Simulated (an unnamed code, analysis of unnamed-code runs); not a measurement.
# Li9S3N (Pm-3m):V_S (site 2), energy along the line between two charge states (+1/0), part 2 of 2

How strongly does a change of charge at V_S (site 2) couple to the lattice of Li9S3N (Pm-3m)? We take a cell of 78 host atoms with 1 S taken out, with the states relaxed beforehand.

unnamed code; plane-wave PAW DFT, PBEsol; two charge states of a defect supercell on the line between their minima, with what follows for optical transitions and capture.

So far. Step 4 (Configuration-coordinate diagram): ΔQ = 1.126 amu½ Å, ΔR = 0.385 Å, so the mode's mass is 8.6 amu. Step 7 (The coupling): The largest couplings of the defect level to single states of the window: c2 (+1.52 eV) 0.14, c6 (+2.75 eV) 0.055, c3 (+2.00 eV) 0.038, c4 (+2.30 eV) 9.1e-4, v5 (-1.19 eV) 3.5e-4.

### 8. Masses of the carriers

A charged centre draws or repels the carrier, by a factor that depends on its mass.

masses/input.yaml

```yaml
crystal:
  lattice:
    - [5.4547280184, 0.0, 0.0]
    - [0.0, 5.4547280184, 0.0]
    - [0.0, 0.0, 5.4547280184]
  atoms:
    - { symbol: Li, position: [0.7830372633, 0.2169627367, 0.7830372633] }
    - { symbol: Li, position: [0.2169627367, 0.2169627367, 0.2169627367] }
    - { symbol: Li, position: [0.7830372633, 0.7830372633, 0.7830372633] }
    - { symbol: Li, position: [0.2169627367, 0.7830372633, 0.2169627367] }
    - { symbol: Li, position: [0.7830372633, 0.2169627367, 0.2169627367] }
    - { symbol: Li, position: [0.7830372633, 0.7830372633, 0.2169627367] }
    - { symbol: Li, position: [0.5, 0.5, 0.5] }
    - { symbol: Li, position: [0.2169627367, 0.7830372633, 0.7830372633] }
    - { symbol: Li, position: [0.2169627367, 0.2169627367, 0.7830372633] }
    - { symbol: S, position: [0.5, 0.5, 0.0] }
    - { symbol: S, position: [0.0, 0.5, 0.5] }
    - { symbol: S, position: [0.5, 0.0, 0.5] }
    - { symbol: "N", position: [0.0, 0.0, 0.0] }
basis:
  ecutwfc: 520
  xc_grid: 2
hamiltonian:
  xc: pbesol
kpoints:
  mp_grid: { grid: [5, 5, 5] }
scf:
  occupations: { method: fixed }
  n_extra_bands: 6
  self_checks: high
output:
  eigenstates:
    kpoints:
      - [0.0, 0.0, 0.0]
      - [0.02604441, 0.0, 0.0]
      - [-0.02604441, 0.0, 0.0]
      - [0.0, 0.02604441, 0.0]
      - [0.0, -0.02604441, 0.0]
      - [0.0, 0.0, 0.02604441]
      - [0.0, 0.0, -0.02604441]
      - [0.0, 0.0, 0.0]
      - [0.02604441, 0.0, 0.0]
      - [-0.02604441, 0.0, 0.0]
      - [0.0, 0.02604441, 0.0]
      - [0.0, -0.02604441, 0.0]
      - [0.0, 0.0, 0.02604441]
      - [0.0, 0.0, -0.02604441]
checkpoint:
  read: "../edges.run"
```

Run with:

```sh
$ dft run input.yaml --threads 4 --pin off --max-ram 7536MiB --backend cpu --events-out ev --progress --plain --runs-dir out
```

Elapsed: 1.3 s, on 4 threads of Intel Xeon Platinum 8488C (Sapphire Rapids), shared host; peak memory 0.61 GiB.

Second differences of the edge levels at 0.03 Å⁻¹, averaged as inverse masses over directions and degenerate bands, give 0.37 mₑ for electrons and 0.95 mₑ for holes (no spin–orbit coupling). They enter the Sommerfeld factor and the thermal velocity alone.

### 9. Capture of an electron, charge +1 to 0

The curves, the energy released (gap less level) and the coupling give the rate of capture by emission of many phonons. The lines are broadened by 0.8 of the final state's quantum from a parabola through all points (the command fits its own curves, starred points included); the degeneracy counts equivalent final structures from the two point groups; the ions beyond the cell enter as one more mode, at the host's longitudinal optical energy from its linear-response run.

cc1.electron.yaml

```yaml
curves:
  runs:
    initial: [cc1.qp1_M1.lm0.4.run, cc1.qp1_M1.l0.run, cc1.qp1_M1.l0.5.run, cc1.qp1_M1.l1.run, cc1.qp1_M1.l1.4.run]
    final: [cc1.q0.lm0.4.run, cc1.q0.l0.run, cc1.q0.l0.5.run, cc1.q0.l1.run, cc1.q0.l1.4.run]
    polar_host:
      electronic_epsilon: 4.54
      static_epsilon: 11.18
      phonon_energy: "54.8 meV"
energy_released: "1.066 eV"
coupling: 0.000226
coupling_at: final
degeneracy: 1
carrier:
  effective_mass: 0.367
  charge_ratio: -1
  epsilon: 11.18
temperatures: [77, 100, 150, 200, 300, 600]
broadening: "29.7 meV"
```

Run with:

```sh
$ dft capture-carriers cc1.electron.yaml
```

Elapsed: 0.28 s, on 4 threads.

### 10. Capture of a hole, charge 0 to +1

The curves, the energy released (the level) and the coupling give the rate of capture by emission of many phonons. The lines are broadened by 0.8 of the final state's quantum from a parabola through all points (the command fits its own curves, starred points included); the degeneracy counts equivalent final structures from the two point groups; the ions beyond the cell enter as one more mode, at the host's longitudinal optical energy from its linear-response run.

cc1.hole.yaml

```yaml
curves:
  runs:
    initial: [cc1.q0.lm0.4.run, cc1.q0.l0.run, cc1.q0.l0.5.run, cc1.q0.l1.run, cc1.q0.l1.4.run]
    final: [cc1.qp1_M1.lm0.4.run, cc1.qp1_M1.l0.run, cc1.qp1_M1.l0.5.run, cc1.qp1_M1.l1.run, cc1.qp1_M1.l1.4.run]
    polar_host:
      electronic_epsilon: 4.54
      static_epsilon: 11.18
      phonon_energy: "54.8 meV"
energy_released: "1.288 eV"
coupling: 0.000145
coupling_at: initial
degeneracy: 1
carrier:
  effective_mass: 0.947
  charge_ratio: 0
  epsilon: 11.18
temperatures: [77, 200, 300, 400, 500, 600]
broadening: "33.2 meV"
```

Run with:

```sh
$ dft capture-carriers cc1.hole.yaml
```

Wall time 0.29 s (4 threads).

### 11. What came out

| Quantity | Value |
| --- | --- |
| level (plus 1/0) above the valence top | 1.29 eV |
| ΔQ | 1.13 amu½ Å |
| relaxation energy of charge plus 1 | 0.26 eV |
| relaxation energy of charge 0 | 0.21 eV |
| effective phonon of charge 0 | 37 meV |
| Huang–Rhys factor of charge 0 | 5.8 |
| vertical level, plus 1 to 0 | 1.55 eV above the valence top |
| vertical level, 0 to plus 1 | 0.59 eV above the valence top |
| coupling to the filled band states v2 v3 v4 | 1.5e-4 eV amu⁻½ Å⁻¹ |
| coupling to the empty band states c1 | 2.3e-4 eV amu⁻½ Å⁻¹ |

A change of charge +1/0 moves the atoms by ΔQ = 1.13 amu½ Å and the cell's lattice takes up 0.26 eV (charge +1) and 0.21 eV (charge 0). From the lower to the upper state's minimum the largest moves are 0.10 to 0.12 Å, by 8 Li atoms, 2.5 Å from the defect's centre. From the cell's curves alone, an electron falling from the conduction bottom emits at 0.85 eV, and lifting it back takes 1.33 eV. For +1 to 0, the corrected one-particle levels (1.25 and 1.93 eV) miss the vertical level from total energies (1.55 eV) by up to 0.38 eV; PBEsol's curvature in the occupation and the error of the finite-size corrections both go into that miss. For 0 to +1, the corrected one-particle levels (1.08 and 0.24 eV) miss the vertical level from total energies (0.59 eV) by up to 0.49 eV; PBEsol's curvature in the occupation and the error of the finite-size corrections both go into that miss. At the zone centre alone the level lies at 1.09 eV, against 1.29 eV on the finer mesh; the vertical levels belong to the first, so they are off by about as much. Along this line the defect level barely couples to the empty band states taken, so the printed electron coefficient (1.1e-13 cm³/s at 300 K) isn't taken as a result: other states of the band, or modes off this line, can couple more. Along this line the defect level barely couples to the filled band states taken, so the printed hole coefficient (5.9e-16 cm³/s at 300 K) isn't taken as a result: other states of the band, or modes off this line, can couple more. One coordinate stands for all modes. Where the curves cross high up or not at all, a rate falls steeply with the energy released, so the functional's gap error can move it by orders of magnitude. Ions beyond the cell can't answer the change of charge, so relaxation energies and S on the line, which come from uncorrected cell energies, are too small in ionic hosts, in small cells by a factor that can pass two. The runs told in this session's steps took 2.4 min of wall time together, on 4 threads. Keep in mind: sampling at the zone centre alone can move energies of charged and open-shell states by tenths of an eV or more in cells of this size; the images are only 7.7 Å apart; PBEsol makes the gap too small and tends to spread out bound carriers.

[Logs are printed without paths, hosts, clocks, repeated set-up lines and the standing remarks that a program may print on its own settings, such as how far it seeks lower states.]

[Hosts, paths, dates, database ids (printed as entryN), source tags and the programs' standing remarks are cut or masked in the printed files.]

[For some hosts the program warned that the k-mesh of the response run may be too coarse for force constants and the static dielectric constant; such warnings are not shown here.]
